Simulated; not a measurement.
## Formation energy and levels of the hydrogen on a lattice site H_F in ZnF2 (P4_2/mnm)

Aim: at which Fermi levels does H_F in ZnF2 (P4_2/mnm) change its charge? The model is a cell of 72 host atoms with 1 F taken out and 1 H put in.

Method: place-levels on PBEsol runs: charge-transition levels and formation energies with image-charge correction and potential alignment at the atomic sites.

### Step 1. The structure

The cell holds 72 atoms: 24 Zn, 47 F and 1 H. Its edges and angles: a = 9.434 Å, b = 9.434 Å, c = 9.386 Å, α = 90.0°, β = 90.0°, γ = 90.0°. It derives from ZnF2 (space group P4_2/mnm). Nearest the centre at fractional (0.402, 0.598, 0.500): H28 at 0.00 Å, Zn25 at 2.03 Å, Zn68 at 2.04 Å, Zn62 at 2.04 Å, F48 at 2.62 Å, F15 at 2.88 Å, F29 at 2.88 Å, F35 at 2.88 Å.

As a file:

```xyz
72
Lattice="9.4344 0.0000 0.0000 0.0000 9.4344 0.0000 0.0000 0.0000 9.3858" Properties=species:S:1:pos:R:3 pbc="T T T"
Zn    2.3586    2.3586    1.5643
Zn    0.0000    0.0000    0.0000
F     3.2839    3.2839    0.0000
F     3.7919    0.9253    1.5643
F     1.4333    1.4333    0.0000
F     0.9253    3.7919    1.5643
Zn    2.3586    2.3586    4.6929
Zn    0.0000    0.0000    3.1286
F     3.2839    3.2839    3.1286
F     3.7919    0.9253    4.6929
F     1.4333    1.4333    3.1286
F     0.9253    3.7919    4.6929
Zn    2.3586    2.3586    7.8215
Zn    0.0000    0.0000    6.2572
F     3.2839    3.2839    6.2572
F     3.7919    0.9253    7.8215
F     1.4333    1.4333    6.2572
F     0.9253    3.7919    7.8215
Zn    2.3586    7.0758    1.5643
Zn    0.0000    4.7172    0.0000
F     3.2839    8.0011    0.0000
F     3.7919    5.6425    1.5643
F     1.4333    6.1504    0.0000
F     0.9253    8.5090    1.5643
Zn    2.3586    7.0758    4.6929
Zn    0.0000    4.7172    3.1286
F     3.2839    8.0011    3.1286
H     3.7919    5.6425    4.6929
F     1.4333    6.1504    3.1286
F     0.9253    8.5090    4.6929
Zn    2.3586    7.0758    7.8215
Zn    0.0000    4.7172    6.2572
F     3.2839    8.0011    6.2572
F     3.7919    5.6425    7.8215
F     1.4333    6.1504    6.2572
F     0.9253    8.5090    7.8215
Zn    7.0758    2.3586    1.5643
Zn    4.7172    0.0000    0.0000
F     8.0011    3.2839    0.0000
F     8.5090    0.9253    1.5643
F     6.1504    1.4333    0.0000
F     5.6425    3.7919    1.5643
Zn    7.0758    2.3586    4.6929
Zn    4.7172    0.0000    3.1286
F     8.0011    3.2839    3.1286
F     8.5090    0.9253    4.6929
F     6.1504    1.4333    3.1286
F     5.6425    3.7919    4.6929
Zn    7.0758    2.3586    7.8215
Zn    4.7172    0.0000    6.2572
F     8.0011    3.2839    6.2572
F     8.5090    0.9253    7.8215
F     6.1504    1.4333    6.2572
F     5.6425    3.7919    7.8215
Zn    7.0758    7.0758    1.5643
Zn    4.7172    4.7172    0.0000
F     8.0011    8.0011    0.0000
F     8.5090    5.6425    1.5643
F     6.1504    6.1504    0.0000
F     5.6425    8.5090    1.5643
Zn    7.0758    7.0758    4.6929
Zn    4.7172    4.7172    3.1286
F     8.0011    8.0011    3.1286
F     8.5090    5.6425    4.6929
F     6.1504    6.1504    3.1286
F     5.6425    8.5090    4.6929
Zn    7.0758    7.0758    7.8215
Zn    4.7172    4.7172    6.2572
F     8.0011    8.0011    6.2572
F     8.5090    5.6425    7.8215
F     6.1504    6.1504    6.2572
F     5.6425    8.5090    7.8215
```

Screening for the image-charge correction: ε∞ = (2.57, 2.57, 2.68), ε0 = (8.79, 8.79, 6.75), from a response run on this crystal (DFPT, PBEsol) at that run's own cell.

The cell's shortest repeat is 9.4 Å.

### Step 2. The runs of each charge state

A transition level is the Fermi level at which two charge states cost the same, so each charge needs its own total energy, at its own relaxed structure.

Each atom starts 0.05 Å or so off its site in a random direction: a symmetric start keeps its symmetry, and would miss off-centre moves and Jahn–Teller distortions. Forces are taken at one point at (¼, ¼, ¼). The cell holds 1 electron more than the neutral one, with a uniform background that keeps it neutral on the whole. The electron count is odd, so at least one spin is unpaired; this run locks the moment at 1 μB.

The sampling was tested on the host first: at the k-points planned (1x1x1 shifted 0.25 0.25 0.25) its energy lies 0.000 eV an atom from the dense-mesh value, under the bound of 0.02 eV set for this test; that bounds the host's error, not the defect's.

One state's input; the others differ in charge, spin, start and seed, and in occupations where the table says so.

Input file qm1_M1.relax/input.yaml:

```yaml
crystal:
  lattice:
    - [4.71719313, 0.0, 0.0]
    - [0.0, 4.71719313, 0.0]
    - [0.0, 0.0, 3.12859684]
  atoms:
    - { symbol: Zn, position: [0.5, 0.5, 0.5] }
    - { symbol: Zn, position: [0.0, 0.0, 0.0] }
    - { symbol: F, position: [0.69616388, 0.69616388, 0.0] }
    - { symbol: F, position: [0.80383612, 0.19616388, 0.5] }
    - { symbol: F, position: [0.30383612, 0.30383612, 0.0] }
    - { symbol: F, position: [0.19616388, 0.80383612, 0.5] }
  supercell: [2, 2, 3]
  defects: [{ substitution: { at: 27, symbol: H } }]
total_charge: -1
basis:
  ecutwfc: 420
  xc_grid: 2
hamiltonian:
  xc: pbesol
kpoints:
  mp_grid: { grid: [1, 1, 1], shift: [0.25, 0.25, 0.25] }
magnetization:
  spin_polarized: true
  initial_magnetization: 1
  spin_locking: { lock_magnetization: hard }
scf:
  occupations: { method: fixed }
  max_iter: 100
output:
  forces: true
  charged_corrections: { epsilon: [2.57, 2.57, 2.68], static_epsilon: [8.79, 8.79, 6.75] }
relax:
  f_tol: 0.02
  max_steps: 80
  random_displacement: { amplitude: 0.05, seed: 1962 }
checkpoint:
  write: "../qm1_M1.relax.run"
  compress: false
  write_wavefunctions: true
  write_every: 100000
```

Launch:

```
> dft run input.yaml --threads 4 --pin off --max-ram 7536MiB --backend cpu --events-out ev --progress --plain --runs-dir out
```

The relaxed structure is kept and the sampling changed to a 2×2×2 shifted mesh.

The run of this state that the levels use, under PBEsol:

Input file qm1_M1.point/input.yaml:

```yaml
crystal:
  checkpoint: "../qm1_M1.relax.run"
  host: checkpoint
total_charge: -1
basis:
  ecutwfc: 420
  xc_grid: 2
hamiltonian:
  xc: pbesol
kpoints:
  mp_grid: { grid: [2, 2, 2], shift: [0.5, 0.5, 0.5] }
magnetization:
  spin_polarized: true
  initial_magnetization: 1
  spin_locking: { lock_magnetization: hard }
scf:
  occupations: { method: fermi_dirac, width: 0.01 }
  max_iter: 100
output:
  forces: true
  eigenvalues: true
  charged_corrections:
    epsilon: [2.57, 2.57, 2.68]
    static_epsilon: [8.79, 8.79, 6.75]
    defect_position: [0.401918, 0.598082, 0.5]
  eigenstates: { localisation: true }
  populations: true
  efg: {}
  band_densities: [{ bands: [v1, v1] }, { bands: [c1, c1] }]
  write_density: true
  write_potential: true
  volumetric_format: npy
  elf: true
checkpoint:
  read: "../qm1_M1.relax.run"
  write: "../qm1_M1.point.run"
  compress: false
  write_wavefunctions: false
  write_every: 100000
```

Relaxations under PBEsol at one point at (¼, ¼, ¼); times on 4 threads of Arm Neoverse V2, shared host:

```csv
charge,moment (μB),occupations,outcome,steps,largest displacement against the far atoms (Å),time
−1,1,fixed,converged,5,0.17,3.3 min
0,0,fixed,converged,6,0.16,1.7 min
+1,1,fixed,converged,10,0.29,6.5 min
```

Single points under PBEsol at a 2×2×2 shifted mesh; times on 4 threads of Arm Neoverse V2, shared host:

```
charge  moment (μB)  occupations    outcome     time
    −1            1  fermi-dirac  converged  4.7 min
     0            0  fermi-dirac  converged  1.8 min
    +1            1  fermi-dirac  converged  4.5 min
```

Distances (Å) from H28 to the nearest atoms after relaxation with PBEsol:

| charge | moment (μB) | 1. | 2. | 3. | 4. | 5. | 6. |
| --- | --- | --- | --- | --- | --- | --- | --- |
| −1 | 1 | Zn 1.88 | Zn 1.88 | Zn 1.88 | F 2.58 | F 2.83 | F 2.83 |
| 0 | 0 | Zn 1.88 | Zn 1.89 | Zn 1.89 | F 2.59 | F 2.84 | F 2.84 |
| +1 | 1 | Zn 1.94 | Zn 1.94 | F 2.31 | Zn 2.47 | F 2.69 | F 2.69 |

### Step 3. Placing the levels, PBEsol

A charged cell interacts with its images and the background, and its potential has another zero than the host's. place-levels removes the first by a point-charge model, screened by the static dielectric constant since the ions have relaxed around the charge, and the second by comparing potentials at atoms far from the defect.

The host is a run of the defect-free crystal in the same cutoffs, grids and k-points, so that basis and sampling errors cancel in part in the differences. Its band edges come from a run of the primitive cell that searches the zone for them. The host is run in a cell of 18 atoms on a matching mesh. Chemical potentials are energies per atom of F (F2 molecule) and H (H2 molecule), run with the same functional and cutoff.

Input file levels.point.yaml:

```yaml
host:
  run: host.point.run
  levels_from: { run: edges.point.run }
states: [qm1_M1.point.run, q0.point.run, qp1_M1.point.run]
geometry_from:
  qm1_M1.point.run: qm1_M1.relax.run
  q0.point.run: q0.relax.run
  qp1_M1.point.run: qp1_M1.relax.run
  host.point.run: host.relax.run
chemical_potentials:
  F:
    energy: -797.642924
    dataset: <sha256 of the dataset>
  H:
    energy: -15.609288
    dataset: "<sha256 of the dataset>"
epsilon: [2.57, 2.57, 2.68]
static_epsilon: [8.79, 8.79, 6.75]
vertical:
  - { from: qm1_M1.point.run, to: qm1_M1.point_neutral.run }
  - { from: qp1_M1.point.run, to: qp1_M1.point_neutral.run }
```

Launch:

```
> dft place-levels levels.point.yaml -- --threads 4 --pin off --max-ram 7536MiB
```

Numbers of over 12 decimals in the logs are rounded to 6 here.

What it wrote:

```text
[... repeated set-up lines and file paths are left out, and long positions are rounded to six places ...]
(+1/0) 0.378 eV above the valence edge, 3.076 eV under the conduction edge
(0/-1) 3.480 eV above the valence edge (+4.372 eV without the band-filling correction), in the conduction band
formation energy of charge +1: +3.557 eV with the Fermi level at the valence edge
formation energy of charge 0: +3.935 eV with the Fermi level at the valence edge
formation energy of charge -1: +7.416 eV with the Fermi level at the valence edge
vertical -1 to 0: no energy, since no alignment is typed
  the change from vertical[0].from (qm1_M1.point.run) to vertical[0].to (qm1_M1.point_neutral.run): by its potential at epsilon [2.57, 2.57, 2.68] it stands at 0.923 0.076 1.000, with an rms radius of about 6.1 Å (3.5 3.5 3.5 Å across the planes of the cell's [...]
vertical +1 to 0: no energy, since no alignment is typed
  the change from vertical[1].from (qp1_M1.point.run) to vertical[1].to (qp1_M1.point_neutral.run): by its potential at epsilon [2.57, 2.57, 2.68] it stands at 0.448 0.552 0.500, with an rms radius of about 2.1 Å (1.2 1.2 1.3 Å across the planes of the cell's [...]
  edges by pbesol of host.levels_from (edges.point.run), its mesh sampled to repeats of 28.16 Å (the valence edge +0.059 eV and the conduction edge -0.673 eV from those of the host's own run), gap 3.453 eV; the host is sampled to repeats of 26.62 Å
  the defect's cells are sampled to repeats of 26.62 Å, like sampling
  charge +1: -116411.9372 eV with its correction of +0.159 eV, at epsilon [8.79, 8.79, 6.75], aligned at sites: -0.1088 eV, mean over 39 atomic sites at or beyond 4.69 Å from the defect at [0.4019, 0.5981, 0.5000], with +0.000000 for the charge's moments and [...]
  charge 0: +0.000 eV for its dipole among its images, +0.000 omitted
  charge -1: -116400.0971 eV with its correction of +0.236 eV, at epsilon [8.79, 8.79, 6.75], aligned at sites: +0.0317 eV, mean over 39 atomic sites at or beyond 4.69 Å from the defect at [0.4019, 0.5981, 0.5000], with +0.000000 for the charge's moments and [...]
  of states[2] (qp1_M1.point.run): its displacements don't fall off away from the defect: farther atoms stand 0.031 Å off the host's places. [...]
  of states[1] (q0.point.run): its displacements don't fall off away from the defect: farther atoms stand 0.027 Å off the host's places. [...]
  of states[0] (qm1_M1.point.run): it parts from the run at its places by a charge that spreads by about 3.5 Å along one vector (1.6 Å or more is wide), by its potential at epsilon [2.57, 2.57, 2.68], taken for that of held ions (one typed too small widens [...]
  of vertical[0].from (qm1_M1.point.run): its displacements don't fall off away from the defect: farther atoms stand 0.028 Å off the host's places. [...]
  of vertical[0].to (qm1_M1.point_neutral.run): its displacements don't fall off away from the defect: farther atoms stand 0.028 Å off the host's places. [...]
  of vertical[1].from (qp1_M1.point.run): its displacements don't fall off away from the defect: farther atoms stand 0.031 Å off the host's places. [...]
  of vertical[1].to (qp1_M1.point_neutral.run): its displacements don't fall off away from the defect: farther atoms stand 0.031 Å off the host's places. [...]
```

Wall time 0.32 s (4 threads of Arm Neoverse V2, shared host).

Levels between the charges placed, in eV above the valence top:

|  | gap (eV) | (+1/0) | (0/−1) |
| --- | --- | --- | --- |
| PBEsol | 3.45 | 0.38 | 3.48 |

Corrections by state:

```
charge  moment (μB)  image terms and alignment (eV)  band filling (eV)                               ε used  over the lowest of its charge, as the program ranks them, band filling apart (eV)
    +1          1.0                           0.159                  -  principal values (6.75, 8.79, 8.79)                                                                              0.000
     0          0.0                           0.000                  -                                    -                                                                              0.000
    −1          1.0                           0.236             -0.892  principal values (6.75, 8.79, 8.79)                                                                              0.000
```

The charged structures listed were also run neutral, and place-levels reads from each pair, by the potential or the spins, how wide the charge is by which they differ; that can be the carrier of either run.

| charge | rms radius (Å) | spread where it is widest against the cell (Å) | wide from (Å) | reading |
| --- | --- | --- | --- | --- |
| +1 | 2.1 | 1.28 | 1.63 | narrow |
| −1 | 6.1 | 3.55 | 1.63 | wide |

The neutral runs of these pairs need not share the spin of the lowest neutral state, and very wide values only mean spread over the cell.

From the program's caveats on the states, each cut to its opening words:

- charge +1 (1 μB): its displacements don't fall off away from the defect: farther atoms stand 0.031 Å off the host's places
- charge 0: its displacements don't fall off away from the defect: farther atoms stand 0.027 Å off the host's places
- charge −1 (1 μB): it parts from the run at its places by a charge that spreads by about 3.5 Å along one vector (1.6 Å or more is wide), by its potential at epsilon [2.57, 2.57, [...]
- charge −1 (1 μB): a band-filling correction moves a carrier to the host's band edge, which changes its energy by -0.892 eV
- charge −1 (1 μB): its alignment with the host at atomic sites is doubtful: the mean over the far sites moves by -0.0711 eV from their farther parts to their nearer, more than [...]
- charge −1 (1 μB): its displacements don't fall off away from the defect: farther atoms stand 0.028 Å off the host's places

Chemical potentials of the elements' reference phases, run alike. Formation energies (elemental references), with the Fermi level at the valence top and at the conduction bottom (gap 3.45 eV):

```
charge  at valence top (eV)  at conduction bottom (eV)  correction included (eV)
    +1                 3.56                       7.01                      0.16
     0                 3.94                       3.94                      0.00
    −1                 7.42                       3.96                     -0.66
```

(Fermi level (eV), lowest formation energy (eV)): (0.00, 3.56), (0.31, 3.87), (0.63, 3.94), (0.94, 3.94), (1.25, 3.94), (1.57, 3.94), (1.88, 3.94), (2.20, 3.94), (2.51, 3.94), (2.83, 3.94), (3.14, 3.94), (3.45, 3.94)

### Step 4. The same at the relaxations' own k-points

The relaxations' own energies give the levels at their sampling, for comparison.

Input file levels.relax_mesh.yaml:

```yaml
host:
  run: host.relax.run
  levels_from: { run: edges.relax.run }
states: [qm1_M1.relax.run, q0.relax.run, qp1_M1.relax.run]
chemical_potentials:
  F:
    energy: -797.642924
    dataset: <sha256 of the dataset>
  H:
    energy: -15.609288
    dataset: "<sha256 of the dataset>"
```

Launch:

```
> dft place-levels levels.relax_mesh.yaml -- --threads 4 --pin off --max-ram 7536MiB
```

What it wrote:

```text
(+1/0) 0.373 eV above the valence edge, 3.081 eV under the conduction edge
[...]
formation energy of charge +1: +3.565 eV with the Fermi level at the valence edge
formation energy of charge 0: +3.937 eV with the Fermi level at the valence edge
formation energy of charge -1: +7.417 eV with the Fermi level at the valence edge
  edges by pbesol of host.levels_from (edges.relax.run), its mesh sampled to repeats of 28.16 Å (the valence edge +0.059 eV and the conduction edge -0.673 eV from those of the host's own run), gap 3.453 eV; the host is sampled to repeats of 13.31 Å
[... the lines on each state left out ...]
```

Run time: 0.11 s. Hardware: 4 threads.

Levels between neighbouring charges, in eV above the valence top:

```
                        gap (eV)  (+1/0)  (0/−1)
one point at (¼, ¼, ¼)      3.45    0.37    3.48
  a 2×2×2 shifted mesh      3.45    0.38    3.48
```

Going from one point at (¼, ¼, ¼) to a 2×2×2 shifted mesh moves the levels that carry no band-filling term by up to 0.01 eV and formation energies against the elements by up to 0.01 eV; band-filling terms, which differ between samplings, are in these energies.

### Step 5. What a wrong or other choice does

A choice is tested by changing it alone.

levels.try1.yaml is levels.point.yaml with these lines changed:

```diff
-epsilon: [2.57, 2.57, 2.68]
-static_epsilon: [8.79, 8.79, 6.75]
+epsilon: 3.47
+static_epsilon: 10.71
```

Launch:

```
> dft place-levels levels.try1.yaml -- --threads 4 --pin off --max-ram 7536MiB
```

What it wrote:

```text
(+1/0) 0.420 eV above the valence edge, 3.034 eV under the conduction edge
[...]
formation energy of charge +1: +3.516 eV with the Fermi level at the valence edge
formation energy of charge 0: +3.935 eV with the Fermi level at the valence edge
formation energy of charge -1: +7.416 eV with the Fermi level at the valence edge
vertical -1 to 0: no energy, since no alignment is typed
vertical +1 to 0: no energy, since no alignment is typed
[...]
[... the lines on each state left out ...]
```

The job ended after 0.32 s (4 threads of Arm Neoverse V2, shared host).

The change: single dielectric constants in place of the tensors, a third over their means.

Levels in eV above the valence top; the changed ones are not the defect's:

```csv
,gap (eV),(+1/0),(0/−1)
changed,3.45,0.42,3.48
as set up,3.45,0.38,3.48
```

The largest shift is 0.04 eV, band-filling terms included.

### Step 6. Outcome

```json
{
 "gap of the host": "3.45 eV (PBEsol)",
 "level (plus 1/0)": "0.38 eV above the valence top",
 "level (0/minus 1)": "3.48 eV above the valence top, past the conduction bottom (4.37 eV above the valence top without the band-filling term)",
 "lowest of the charges placed, just above the valence top (0.02 eV)": "+1",
 "lowest of the charges placed, just below the conduction bottom (0.02 eV)": "0",
 "lowest formation energy at mid-gap of the charges run, elemental references": "3.94 eV"
}
```

Of the charges placed (−1, 0 and +1), the lowest changes at 0.38 eV (+1/0) above the valence top, in a gap of 3.45 eV. Charges above +1 were not placed, so these runs say nothing of levels that involve them. States placed: +1 at 1 μB; 0 at 0 μB; −1 at 1 μB. Other spin states or structures, where not listed, weren't placed. The program finds carriers beyond a band edge of the host and adds a band-filling term at charge −1 (-0.89 eV); steps to such a charge show no bound level, and a defect level inside a band would be read the same way. H is taken at its element; compounds, which aren't counted here, bound the chemical potentials and would shift these formation energies. Going from one point at (¼, ¼, ¼) to a 2×2×2 shifted mesh moves the levels that carry no band-filling term by up to 0.01 eV and formation energies against the elements by up to 0.01 eV; band-filling terms, which differ between samplings, are in these energies. The program doubts the alignment of potentials for at least one state, a sign that the cell is small. What this leaves open: PBEsol makes the gap too small and tends to spread out bound carriers; where a gas molecule sets a chemical potential or the host's formation energy, its binding is uncorrected.

[Logs are printed without paths, hosts, clocks, repeated set-up lines and the standing remarks that a program may print on its own settings, such as how far it seeks lower states.]

[Hosts, paths, dates, database ids (printed as entryN), source tags and the programs' standing remarks are cut or masked in the printed files.]

[Where a table of states has a column of steps, it counts the stored structures, which are thinned; the runs took as many ionic steps or more.]

[A defect's name tells the site on which it was built; relaxed atoms can leave that site.]

[For some hosts the program warned that the k-mesh of the response run may be too coarse for force constants and the static dielectric constant; such warnings are not shown here.]
